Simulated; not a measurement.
## Al_Si in SiC (F-43m), charge 0

How does the lattice of SiC (F-43m) respond to Al_Si at charge 0, and which states lie at the filling edge? The model is a cell of 54 host atoms with 1 Si taken out and 1 Al put in.

Main program and level: unnamed code; plane-wave PAW DFT, r2SCAN; relaxation and single points of a defect supercell.

### 1. The structure

The cell holds 54 atoms: 26 Si, 27 C and 1 Al. Cell: a = 9.242 Å, b = 9.242 Å, c = 9.242 Å, α = 60.0°, β = 60.0°, γ = 60.0°. It derives from SiC (space group F-43m). Nearest the centre at fractional (0.333, 0.667, 0.667): Al35 at 0.00 Å, C30 at 1.89 Å, C34 at 1.89 Å, C36 at 1.89 Å, C18 at 1.89 Å, Si25 at 3.08 Å, Si23 at 3.08 Å, Si13 at 3.08 Å.

The host's dielectric constants go in as inputs: 7.06 for the electrons alone, 10.43 with the ions, computed on the host (DFPT, PBEsol, on the r2SCAN cell), and a cell off the functional's own equilibrium shifts the ionic part.

The cell's shortest repeat is 9.2 Å.

The run is spin-polarised, with the moment locked to 1 μB.

### 2. Relaxation, r2SCAN

Random displacements of about 0.05 Å break the site symmetry at the start, so that the relaxation can reach a distorted minimum if there is one. Forces are taken on a 2×2×2 shifted mesh. The electron count is odd, so at least one spin is unpaired; this run locks the moment at 1 μB.

q0_M1.relax/input.yaml

```yaml
crystal:
  lattice:
    - [0.0, 6.53488873, 6.53488873]
    - [6.53488873, 0.0, 6.53488873]
    - [6.53488873, 6.53488873, 0.0]
  atoms:
    - { symbol: Si, position: [0.0, 0.0, 0.0] }
    - { symbol: C, position: [0.08333333, 0.08333333, 0.08333333] }
    - { symbol: Si, position: [0.0, 0.0, 0.33333333] }
    - { symbol: C, position: [0.08333333, 0.08333333, 0.41666667] }
    - { symbol: Si, position: [0.0, 0.0, 0.66666667] }
    - { symbol: C, position: [0.08333333, 0.08333333, 0.75] }
    - { symbol: Si, position: [0.0, 0.33333333, 0.0] }
    - { symbol: C, position: [0.08333333, 0.41666667, 0.08333333] }
    - { symbol: Si, position: [0.0, 0.33333333, 0.33333333] }
    - { symbol: C, position: [0.08333333, 0.41666667, 0.41666667] }
    - { symbol: Si, position: [0.0, 0.33333333, 0.66666667] }
    - { symbol: C, position: [0.08333333, 0.41666667, 0.75] }
    - { symbol: Si, position: [0.0, 0.66666667, 0.0] }
    - { symbol: C, position: [0.08333333, 0.75, 0.08333333] }
    - { symbol: Si, position: [0.0, 0.66666667, 0.33333333] }
    - { symbol: C, position: [0.08333333, 0.75, 0.41666667] }
    - { symbol: Si, position: [0.0, 0.66666667, 0.66666667] }
    - { symbol: C, position: [0.08333333, 0.75, 0.75] }
    - { symbol: Si, position: [0.33333333, 0.0, 0.0] }
    - { symbol: C, position: [0.41666667, 0.08333333, 0.08333333] }
    - { symbol: Si, position: [0.33333333, 0.0, 0.33333333] }
    - { symbol: C, position: [0.41666667, 0.08333333, 0.41666667] }
    - { symbol: Si, position: [0.33333333, 0.0, 0.66666667] }
    - { symbol: C, position: [0.41666667, 0.08333333, 0.75] }
    - { symbol: Si, position: [0.33333333, 0.33333333, 0.0] }
    - { symbol: C, position: [0.41666667, 0.41666667, 0.08333333] }
    - { symbol: Si, position: [0.33333333, 0.33333333, 0.33333333] }
    - { symbol: C, position: [0.41666667, 0.41666667, 0.41666667] }
    - { symbol: Si, position: [0.33333333, 0.33333333, 0.66666667] }
    - { symbol: C, position: [0.41666667, 0.41666667, 0.75] }
    - { symbol: Si, position: [0.33333333, 0.66666667, 0.0] }
    - { symbol: C, position: [0.41666667, 0.75, 0.08333333] }
    - { symbol: Si, position: [0.33333333, 0.66666667, 0.33333333] }
    - { symbol: C, position: [0.41666667, 0.75, 0.41666667] }
    - { symbol: Al, position: [0.33333333, 0.66666667, 0.66666667] }
    - { symbol: C, position: [0.41666667, 0.75, 0.75] }
    - { symbol: Si, position: [0.66666667, 0.0, 0.0] }
    - { symbol: C, position: [0.75, 0.08333333, 0.08333333] }
    - { symbol: Si, position: [0.66666667, 0.0, 0.33333333] }
    - { symbol: C, position: [0.75, 0.08333333, 0.41666667] }
    - { symbol: Si, position: [0.66666667, 0.0, 0.66666667] }
    - { symbol: C, position: [0.75, 0.08333333, 0.75] }
    - { symbol: Si, position: [0.66666667, 0.33333333, 0.0] }
    - { symbol: C, position: [0.75, 0.41666667, 0.08333333] }
    - { symbol: Si, position: [0.66666667, 0.33333333, 0.33333333] }
    - { symbol: C, position: [0.75, 0.41666667, 0.41666667] }
    - { symbol: Si, position: [0.66666667, 0.33333333, 0.66666667] }
    - { symbol: C, position: [0.75, 0.41666667, 0.75] }
    - { symbol: Si, position: [0.66666667, 0.66666667, 0.0] }
    - { symbol: C, position: [0.75, 0.75, 0.08333333] }
    - { symbol: Si, position: [0.66666667, 0.66666667, 0.33333333] }
    - { symbol: C, position: [0.75, 0.75, 0.41666667] }
    - { symbol: Si, position: [0.66666667, 0.66666667, 0.66666667] }
    - { symbol: C, position: [0.75, 0.75, 0.75] }
  host:
    repeats: [3, 3, 3]
    atoms:
      - { symbol: Si, position: [0.0, 0.0, 0.0] }
      - { symbol: C, position: [0.25, 0.25, 0.25] }
basis:
  ecutwfc: 500
  xc_grid: 2
hamiltonian:
  xc: r2scan
  pseudopotentials: { kind: paw, paw: { folder: soft_1 } }
kpoints:
  mp_grid: { grid: [2, 2, 2], shift: [0.5, 0.5, 0.5] }
magnetization:
  spin_polarized: true
  initial_magnetization: 1
  spin_locking: { lock_magnetization: hard }
scf:
  occupations: { method: fixed }
  max_iter: 100
output:
  forces: true
  charged_corrections:
    epsilon: 7.06
    static_epsilon: 10.43
    defect_position: [0.333333, 0.666667, 0.666667]
relax:
  f_tol: 0.02
  max_steps: 80
  random_displacement: { amplitude: 0.05, seed: 8508 }
checkpoint:
  write: "../q0_M1.relax.run"
  compress: false
  write_wavefunctions: true
  write_every: 100000
```

Started as:

```sh
> dft run input.yaml --threads 4 --pin off --max-ram 7536MiB --backend cpu --events-out ev --progress --plain --runs-dir out
```

Numbers of over 12 decimals in the logs are rounded to 6 here.

The log of the run:

```text
[... repeated set-up lines and file paths are left out, and long positions are rounded to six places ...]
Warning: This run holds its total moment fixed (magnetization.spin_locking.lock_magnetization: hard) and mixes its density by anderson or broyden (scf.mixing.algorithm, typed or taken by auto). [...]
Engine: dft, x86_64-unknown-linux-gnu
Pseudopotentials: kind: paw
Pseudopotential: Si, paw, valence charge 4, recommended cutoff 500 eV (meta_gga), soft_1/Si.paw
Pseudopotential: C, paw, valence charge 4, recommended cutoff 500 eV (meta_gga), soft_1/C.paw
Pseudopotential: Al, paw, valence charge 3, recommended cutoff 500 eV (meta_gga), soft_1/Al.paw
Functional definition: r2SCAN
  parameter k0 = 0.174
  parameter k1 = 0.065
  parameter a1 = 4.9479
  exchange = r2scan_x(k0 = k0, k1 = k1, a1 = a1)
  correlation = r2scan_c
Crystal: 54 atoms, lattice volume = 558.142 Å³
Basis set: ecut = 500 eV, 14163 PW (Γ), exchange–correlation on 144×144×144 points (8 copies of the dense FFT grid, shifted against one another)
Bands: 162, of which v1, the nominal top of the filled ones, is band 108 counted from 1 (107 counted from 0)
Symmetry: 1 space group operations
k-points: 4 of 8 (time reversal used)
Non-local potential: Si, projectors of the file, l = 0: 2, l = 1: 2, l = 2: 1
Non-local potential: C, projectors of the file, l = 0: 2, l = 1: 2, l = 2: 1
Non-local potential: Al, projectors of the file, l = 0: 2, l = 1: 2, l = 2: 1
PAW form: soft (Blöchl's): semilocal exchange-correlation on the pseudo side does not see the compensation charge
PAW frozen core: Si, regenerated for the run's functional (the file was generated under x = pbe(κ = 0.804, μ = 0.219515), c = pbe(β = 0.066725))
PAW frozen core: C, regenerated for the run's functional (the file was generated under x = pbe(κ = 0.804, μ = 0.219515), c = pbe(β = 0.066725))
PAW frozen core: Al, regenerated for the run's functional (the file was generated under x = pbe(κ = 0.804, μ = 0.219515), c = pbe(β = 0.066725))
PAW one-centre angular grid: Si, 302 points (default); XC on 160 Gauss nodes
PAW one-centre angular grid: C, 302 points (default); XC on 219 of its mesh's 2255 points in the sphere
PAW one-centre angular grid: Al, 302 points (default); XC on 160 Gauss nodes
Initial density: superposition of atomic densities (chi_scale 0.1, normalization cell, long waves kept (reshape's long-wave potential 0.09 eV rms))
Starting moments: Σ|m| = 1 μB on 54 of 54 sites
Initial wavefunctions: pseudopotential atomic-orbital guess
Functional: x = r2scan, c = r2scan; τ floored in thin density (d = 2e-4 eV/Å³)
SCF iter   1: F=—  HF=-24001.042832 eV  |F-HF|=—  |Δ(HF+E_count)|=         —  Δρ=7.32e-2 (↑7.32e-2 ↓7.16e-2)  dr2=1.49e2  dr2_τ=3.79e0  dr2_m=8.74e-3  M=1.000 μB ∫|m|=1.001 μB  β_m=1.20  ethr=3.10e-3  ⟨swp⟩=5.0  Hψ=4534  notcnv=0  defer=408
preconditioner: auto → Resta (q_TF=auto, 2.327 Å⁻¹)  ε∞=3.8  [insulator: Δε(μ)=0.009 eV  Ē_g=13.668 eV  n_scr=112 (ndim 8)  ℏωp=23.0 eV  f_vac=0.000  ε∞_Penn≈3.8]
spin=Collinear: Resta preconditioning applied to the charge; magnetization (m = ρ↑ − ρ↓) channel mixes plain (no charge-response kernel on spin).
SCF iter   2: F=—  HF=-23971.776315 eV  |F-HF|=—  |Δ(HF+E_count)|=    2.93e1  Δρ=4.23e-2 (↑4.23e-2 ↓4.20e-2)  dr2=4.86e1  dr2_τ=2.01e-1  dr2_m=8.76e-3  M=1.000 μB ∫|m|=1.152 μB  β_m=1.20  ethr=3.10e-3  ⟨swp⟩=3.0  Hψ=2275  notcnv=0  defer=414  κ⁻¹=1.0e0(r=1)
SCF iter   3: F=—  HF=-23962.607034 eV  |F-HF|=—  |Δ(HF+E_count)|=    9.17e0  Δρ=1.61e-2 (↑1.59e-2 ↓1.61e-2)  dr2=4.06e0  dr2_τ=1.89e-2  dr2_m=2.60e-3  M=1.000 μB ∫|m|=1.216 μB  β_m=1.20  ethr=3.10e-3  ⟨swp⟩=3.0  Hψ=1840  notcnv=0  defer=414  κ⁻¹=6.0e-2(r=2)
SCF iter   4: F=—  HF=-23962.967666 eV  |F-HF|=—  |Δ(HF+E_count)|=   3.61e-1  Δρ=1.06e-2 (↑1.06e-2 ↓1.05e-2)  dr2=1.44e0  dr2_τ=7.98e-3  dr2_m=6.17e-4  M=1.000 μB ∫|m|=1.159 μB  β_m=1.20  ethr=1.89e-3  ⟨swp⟩=2.5  Hψ=1759  notcnv=0  defer=413  κ⁻¹=4.7e-3(r=3)
SCF iter   5: F=—  HF=-23963.216047 eV  |F-HF|=—  |Δ(HF+E_count)|=   2.48e-1  Δρ=2.66e-3 (↑2.20e-3 ↓2.66e-3)  dr2=1.34e-1  dr2_τ=7.59e-4  dr2_m=9.30e-4  M=1.000 μB ∫|m|=1.120 μB  β_m=1.20  ethr=6.72e-4  ⟨swp⟩=3.0  Hψ=1555  notcnv=0  defer=415  κ⁻¹=2.5e-4(r=4)
SCF iter   6: F=—  HF=-23963.218390 eV  |F-HF|=—  |Δ(HF+E_count)|=   2.34e-3  Δρ=1.02e-3 (↑1.02e-3 ↓9.27e-4)  dr2=1.42e-2  dr2_τ=3.20e-4  dr2_m=9.01e-4  M=1.000 μB ∫|m|=1.152 μB  β_m=1.20  ethr=6.22e-5  ⟨swp⟩=2.6  Hψ=1602  notcnv=0  defer=420  κ⁻¹=1.4e-4(r=5)
SCF iter   7: F=—  HF=-23963.224005 eV  |F-HF|=—  |Δ(HF+E_count)|=   5.62e-3  Δρ=5.70e-4 (↑5.28e-4 ↓5.70e-4)  dr2=3.86e-3  dr2_τ=4.38e-5  dr2_m=1.39e-4  M=1.000 μB ∫|m|=1.143 μB  β_m=1.20  ethr=6.60e-6  ⟨swp⟩=2.0  Hψ=1651  notcnv=0  defer=420  κ⁻¹=3.0e-5(r=6)
SCF iter   8: F=—  HF=-23963.224438 eV  |F-HF|=—  |Δ(HF+E_count)|=   4.32e-4  Δρ=3.41e-4 (↑3.38e-4 ↓3.41e-4)  dr2=1.42e-3  dr2_τ=1.07e-5  dr2_m=5.13e-6  M=1.000 μB ∫|m|=1.136 μB  β_m=1.20  ethr=1.80e-6  ⟨swp⟩=2.0  Hψ=1977  notcnv=0  defer=420  κ⁻¹=6.9e-6(r=7)
SCF iter   9: F=—  HF=-23963.224964 eV  |F-HF|=—  |Δ(HF+E_count)|=   5.26e-4  Δρ=1.19e-4 (↑1.05e-4 ↓1.19e-4)  dr2=1.79e-4  dr2_τ=2.33e-6  dr2_m=1.37e-5  M=1.000 μB ∫|m|=1.138 μB  β_m=1.20  ethr=6.60e-7  ⟨swp⟩=2.0  Hψ=1646  notcnv=0  defer=420  κ⁻¹=1.3e-6(r=8)
SCF iter  10: F=—  HF=-23963.225030 eV  |F-HF|=—  |Δ(HF+E_count)|=   6.61e-5  Δρ=7.53e-5 (↑6.00e-5 ↓7.53e-5)  dr2=8.68e-5  dr2_τ=6.19e-7  dr2_m=3.56e-6  M=1.000 μB ∫|m|=1.138 μB  β_m=1.20  ethr=8.32e-8  ⟨swp⟩=2.0  Hψ=1574  notcnv=0  defer=420  κ⁻¹=6.6e-7(r=8)
SCF iter  11: F=—  HF=-23963.225052 eV  |F-HF|=—  |Δ(HF+E_count)|=   2.23e-5  Δρ=1.71e-5 (↑1.63e-5 ↓1.71e-5)  dr2=4.34e-6  dr2_τ=5.71e-8  dr2_m=2.98e-7  M=1.000 μB ∫|m|=1.137 μB  β_m=1.20  ethr=4.65e-9  ⟨swp⟩=3.0  Hψ=4340  notcnv=0  κ⁻¹=1.9e-6(r=8)
SCF iter  12: F=—  HF=-23963.225053 eV  |F-HF|=—  |Δ(HF+E_count)|=   6.82e-7  Δρ=1.24e-5 (↑1.03e-5 ↓1.24e-5)  dr2=2.04e-6  dr2_τ=1.65e-8  dr2_m=7.73e-8  M=1.000 μB ∫|m|=1.138 μB  β_m=1.20  ethr=2.02e-9  ⟨swp⟩=3.0  Hψ=2936  notcnv=0  κ⁻¹=6.4e-7(r=8)
SCF iter  13: F=-23963.225052 eV  HF=-23963.225052 eV  |F-HF|=1.82e-7  |Δ(HF+E_count)|=   6.25e-7  Δρ=6.99e-6 (↑6.46e-6 ↓6.99e-6)  dr2=7.05e-7  dr2_τ=5.22e-9  dr2_m=1.33e-8  M=1.000 μB ∫|m|=1.138 μB  ethr=9.51e-10  ⟨swp⟩=3.0  Hψ=2865  notcnv=0
SCF 1 converged in 13 iterations: F = -23963.225052 eV  dr2 = 7.05e-7
  greatest PAW one-centre occupation: 0.671 electrons in one spin orbital (limit 2), on the C atom at site 17 (counted from 0), in its partial waves of l = 0
relax step   1: F+E_penalty+E_count = -23963.22505180 eV  Δ(F+E_penalty+E_count) = +0.000e0 eV  max|allowed force component| = 2.795e0 eV/Å  Δτ_max = 0.0000 Å  (13 SCF iters, dr2 threshold 1.00e-5 eV, accepted)
[... the SCF cycles and remarks between the steps are left out from here to the last step ...]
relax step   2: F+E_penalty+E_count = -23964.86971645 eV  Δ(F+E_penalty+E_count) = -1.645e0 eV  max|allowed force component| = 1.565e0 eV/Å  Δτ_max = 0.0673 Å  (8 SCF iters, dr2 threshold 1.00e-4 eV, accepted)
relax step   3: F+E_penalty+E_count = -23965.42577179 eV  Δ(F+E_penalty+E_count) = -5.561e-1 eV  max|allowed force component| = 2.241e-1 eV/Å  Δτ_max = 0.0530 Å  (9 SCF iters, dr2 threshold 1.00e-4 eV, accepted)
relax step   4: F+E_penalty+E_count = -23965.42577842 eV  Δ(F+E_penalty+E_count) = -6.633e-6 eV  max|allowed force component| = 2.608e-1 eV/Å  Δτ_max = 0.0323 Å  (10 SCF iters, dr2 threshold 3.14e-6 eV, accepted)
relax step   5: F+E_penalty+E_count = -23965.43130941 eV  Δ(F+E_penalty+E_count) = -5.531e-3 eV  max|allowed force component| = 1.133e-2 eV/Å  Δτ_max = 0.0129 Å  (8 SCF iters, dr2 threshold 4.25e-6 eV, accepted)
iter 1 solved again at ethr=1.41e-10 eV; its pass at ethr=3.10e-3 eV (dr2=3.03e-7 eV) is discarded
SCF iter   1: F=—  HF=-23965.431309 eV  |F-HF|=—  |Δ(HF+E_count)|=         —  Δρ=4.81e-6 (↑4.42e-6 ↓4.81e-6)  dr2=3.03e-7  dr2_τ=2.51e-9  dr2_m=8.73e-9  M=1.000 μB ∫|m|=1.150 μB  β_m=1.20  ethr=1.41e-10  ⟨swp⟩=1.0  Hψ=3056  notcnv=0  defer=414
SCF iter   2: F=—  HF=-23965.431309 eV  |F-HF|=—  |Δ(HF+E_count)|=   7.02e-8  Δρ=3.47e-6 (↑3.29e-6 ↓3.47e-6)  dr2=1.71e-7  dr2_τ=9.06e-10  dr2_m=1.13e-9  M=1.000 μB ∫|m|=1.150 μB  β_m=1.20  ethr=1.41e-10  ⟨swp⟩=1.9  Hψ=1219  notcnv=0  defer=414  κ⁻¹=1.0e0(r=1)
SCF iter   3: F=—  HF=-23965.431309 eV  |F-HF|=—  |Δ(HF+E_count)|=   6.54e-8  Δρ=1.38e-6 (↑1.38e-6 ↓1.34e-6)  dr2=2.94e-8  dr2_τ=2.73e-10  dr2_m=9.68e-10  M=1.000 μB ∫|m|=1.150 μB  β_m=1.20  ethr=4.65e-11  ⟨swp⟩=4.0  Hψ=3469  notcnv=0  κ⁻¹=6.2e-2(r=2)
SCF iter   4: F=—  HF=-23965.431309 eV  |F-HF|=—  |Δ(HF+E_count)|=   1.62e-8  Δρ=6.60e-7 (↑5.26e-7 ↓6.60e-7)  dr2=7.16e-9  dr2_τ=6.16e-11  dr2_m=4.16e-10  M=1.000 μB ∫|m|=1.150 μB  β_m=1.20  ethr=1.37e-11  ⟨swp⟩=3.0  Hψ=2796  notcnv=0  κ⁻¹=2.5e-2(r=3)
SCF iter   5: F=-23965.431309 eV  HF=-23965.431309 eV  |F-HF|=7.42e-10  |Δ(HF+E_count)|=   2.66e-9  Δρ=4.65e-7 (↑2.94e-7 ↓4.65e-7)  dr2=3.73e-9  dr2_τ=1.71e-11  dr2_m=1.26e-10  M=1.000 μB ∫|m|=1.150 μB  ethr=3.33e-12  ⟨swp⟩=3.0  Hψ=2406  notcnv=0
SCF 6 converged in 5 iterations: F = -23965.431309 eV  dr2 = 3.73e-9
relax step   6: F+E_penalty+E_count = -23965.43130947 eV  Δ(F+E_penalty+E_count) = -5.857e-8 eV  max|allowed force component| = 1.141e-2 eV/Å  Δτ_max = 0.0000 Å  (5 SCF iters, accepted)
NSCF: frozen V_eff on 4 k-points
the band table was solved once a step of the walk had ended and its energy, with any forces and stress, was formed, with the checks that follow a solve (7686 applications of the Hamiltonian). They found nothing against the state; [...]
iter 1 solved again at ethr=1.78e-12 eV; its pass at ethr=3.10e-3 eV (dr2=3.82e-9 eV) is discarded
SCF iter   1: F=—  HF=-23965.431309 eV  |F-HF|=—  |Δ(HF+E_count)|=         —  Δρ=4.66e-7 (↑2.95e-7 ↓4.66e-7)  dr2=3.74e-9  dr2_τ=1.70e-11  dr2_m=1.27e-10  M=1.000 μB ∫|m|=1.150 μB  β_m=1.20  ethr=1.78e-12  ⟨swp⟩=2.6  Hψ=4581  notcnv=0
SCF iter   2: F=-23965.431309 eV  HF=-23965.431309 eV  |F-HF|=2.29e-10  |Δ(HF+E_count)|=  3.17e-10  Δρ=3.13e-7 (↑2.48e-7 ↓3.13e-7)  dr2=2.04e-9  dr2_τ=6.12e-12  dr2_m=1.56e-11  M=1.000 μB ∫|m|=1.150 μB  ethr=1.74e-12  ⟨swp⟩=2.4  Hψ=2174  notcnv=0
SCF 7 converged in 2 iterations: F = -23965.431309 eV  dr2 = 2.04e-9
NSCF: frozen V_eff on 4 k-points
the band table was solved once a step of the walk had ended and its energy, with any forces and stress, was formed, with the checks that follow a solve (4861 applications of the Hamiltonian). They found nothing against the state; [...]
SCF converged after 2 iterations
Stability not checked: this state was not tested for a lower state beside it, because the mixer in use, unlike msr1, does not test its closes by its own steps (another_mixer; see scf.mixing.algorithm and scf.lower_state_search)
Magnetization: 1.0000 μB (108.0000 up, 107.0000 down)
Absolute magnetization: 1.1534 μB (∫|ρ↑−ρ↓|, with the PAW one-centre terms)
Spin contamination: 0.0017 ħ² per cell (⟨S²⟩ above its minimum at these occupations)
Per-site moments (μB) at R_I (Å): [(0.000176914, 0.777910), (0.013262, 0.778289), (0.000118027, 0.777403), [... 51 left out ...]
Free energy (F): -23965.431309 eV
Harris-Foulkes:  -23965.431309 eV  (|F-HF|=2.29e-10)
Internal energy: -23965.431309 eV  (E = F + TS)
E sigma→0 (E₀):  -23965.431309 eV
Fermi energy:    9.397883 (↑ 9.268649, ↓ 9.397883) eV
--- Per-component energies (eV) ---
  E_band       = 679.211432
  E_kinetic    = 3595.124679
  E_local      = -2582.848399  (includes V_loc(G=0)·N_el)
  E_nonlocal   = 1178.612279
  E_hartree    = 879.241163
  E_xc         = -2721.759233
  E_vxc        = -3161.755008  (∫ρ·V_xc dr)
  E_paw        = -16695.126870  (= ΣΔE_a)
  E_vpaw       = -255.535334  (= ΣTr[D̂ρ^β])
  E_aug_tail   = 0.000380  (compensation charges beyond the density's cutoff)
  E_vtau       = 147.130516  (kinetic-family band-sum trace: ∫τ·v_τ [+ j·A + Jᵃ·Aᵃ] dr)
  E_ewald      = -7615.959045
  E_core_change = -2.716264  (= ΣΔE_core)
  E_smearing   = -0.000000  (= −TS)
  E_closure    = 0.000000  (closes the sum)
  Σ components = -23965.431309   (vs F -23965.431309, Δ=0.00e0)
--- Forces (eV/Å), atoms counted from 1 ---
  atom   1  Si     0.00378943     0.00131903     0.00066655
  atom   2  C      0.00212273     0.00015372    -0.00056286
  [... 2 atoms left out ...]
  atom   5  Si    -0.00069846    -0.00535904    -0.00390363
  [... 7 atoms left out ...]
  atom  13  Si     0.00566022    -0.00804496    -0.00171456
  [... 4 atoms left out ...]
  atom  18  C     -0.00122385    -0.00600092     0.00452549
  [... 4 atoms left out ...]
  atom  23  Si     0.00227069     0.00034840     0.00554248
  [... 6 atoms left out ...]
  atom  30  C      0.00088494    -0.00865488     0.00650761
  atom  31  Si     0.00803036     0.00632715    -0.00011349
  [... 2 atoms left out ...]
  atom  34  C     -0.00454055    -0.01070123     0.00961251
  atom  35  Al    -0.00806708     0.00232398    -0.01133149
  atom  36  C      0.00092769    -0.00407583     0.01005036
  [... 16 atoms left out ...]
  atom  53  Si     0.00457917     0.00556283     0.00671324
  [... 1 atom left out ...]
  max |Σ_I F_I| component: 4.15e-3 eV/Å
--- Band table (eV; the first three rows and the last of 8) ---
  k-point 0 ↑: bands = ["-6.7226", "-5.6368", "-4.9736", "-4.9723", [... 154 left out ...] "17.9753", "17.9833", "18.2757", "18.4719"]
  k-point 1 ↑: bands = ["-6.3596", "-5.9877", "-5.6283", "-5.3074", [... 154 left out ...] "17.9422", "17.9820", "18.0874", "18.2152"]
  [... further k-points left out ...]
--- Relaxed structure (6 steps of the walk, 6 accepted, 0 SCFs on fresh bases) ---
  F+E_penalty+E_count = -23965.43130947 eV   max|allowed force component| = 1.141e-2 eV/Å
  atoms:
    - { symbol: Si, position: [-2.8293953372334645e-5, -0.000443, 6.867224229344877e-5] }
    - { symbol: C, position: [0.083031, 0.083097, 0.083509] }
    [... 2 atoms left out ...]
    - { symbol: Si, position: [0.000200, -0.000607, 0.666963] }
    [... 7 atoms left out ...]
    - { symbol: Si, position: [-0.000420, 0.666899, -0.000134] }
    [... 4 atoms left out ...]
    - { symbol: C, position: [0.070802, 0.753125, 0.754358] }
    [... 4 atoms left out ...]
    - { symbol: Si, position: [0.334241, -0.001794, 0.667904] }
    [... 6 atoms left out ...]
    - { symbol: C, position: [0.419835, 0.404030, 0.754381] }
    - { symbol: Si, position: [0.334105, 0.667573, -0.001223] }
    [... 2 atoms left out ...]
    - { symbol: C, position: [0.419716, 0.753010, 0.405809] }
    - { symbol: Al, position: [0.333697, 0.667451, 0.666734] }
    - { symbol: C, position: [0.419389, 0.752747, 0.753713] }
    [... 16 atoms left out ...]
    - { symbol: Si, position: [0.664768, 0.667697, 0.667866] }
    [... 1 atom left out ...]
```

Elapsed: 7.1 min, on 4 threads of Intel Xeon Platinum 8259CL at 2.50GHz (Skylake/Cascade Lake), shared host; peak memory 3.3 GiB.

Step by step:

```
step  energy less that of the first step (eV)  largest force component (eV/Å)
   1                                   0.0000                          2.7950
   2                                  -1.6447                          1.5650
   3                                  -2.2007                          0.2241
   4                                  -2.2007                          0.2608
   5                                  -2.2063                          0.0113
   6                                  -2.2063                          0.0114
```

The atoms that moved most (Å, from the sites as typed, ahead of the random displacement, the mean shift of all atoms taken out):

```csv
atom,dx,dy,dz,length
C30,-0.054,0.050,-0.058,0.094
C18,0.049,-0.053,-0.058,0.092
C34,-0.051,-0.050,0.043,0.084
C36,0.042,0.043,0.039,0.072
Si23,-0.004,0.015,-0.002,0.015
Si53,0.015,-0.004,-0.002,0.015
Si31,-0.002,-0.002,0.015,0.015
Al35,0.006,0.004,0.011,0.013
```

The largest force component ends at 0.0114 eV/Å, within the tolerance of 0.02 eV/Å. The energy fell by 2.21 eV, counted from the randomly displaced start.

Neighbours of Al35 at the end:

| atom | distance (Å) |
| --- | --- |
| C36 | 1.947 |
| C34 | 1.969 |
| C18 | 1.984 |
| C30 | 1.988 |
| Si23 | 3.065 |
| Si53 | 3.066 |
| Si31 | 3.071 |
| Si21 | 3.072 |
| Si51 | 3.074 |
| Si5 | 3.075 |
| Si47 | 3.078 |
| Si13 | 3.083 |
| Si25 | 3.084 |
| Si33 | 3.087 |
| Si17 | 3.092 |
| Si29 | 3.094 |

[end of part 1 of 2]

[Logs are printed without paths, hosts, clocks, repeated set-up lines and the standing remarks that a program may print on its own settings, such as how far it seeks lower states.]

[Hosts, paths, dates, database ids (printed as entryN), source tags and the programs' standing remarks are cut or masked in the printed files.]

[A defect's name tells the site on which it was built; relaxed atoms can leave that site.]

[For some hosts the program warned that the k-mesh of the response run may be too coarse for force constants and the static dielectric constant; such warnings are not shown here.]
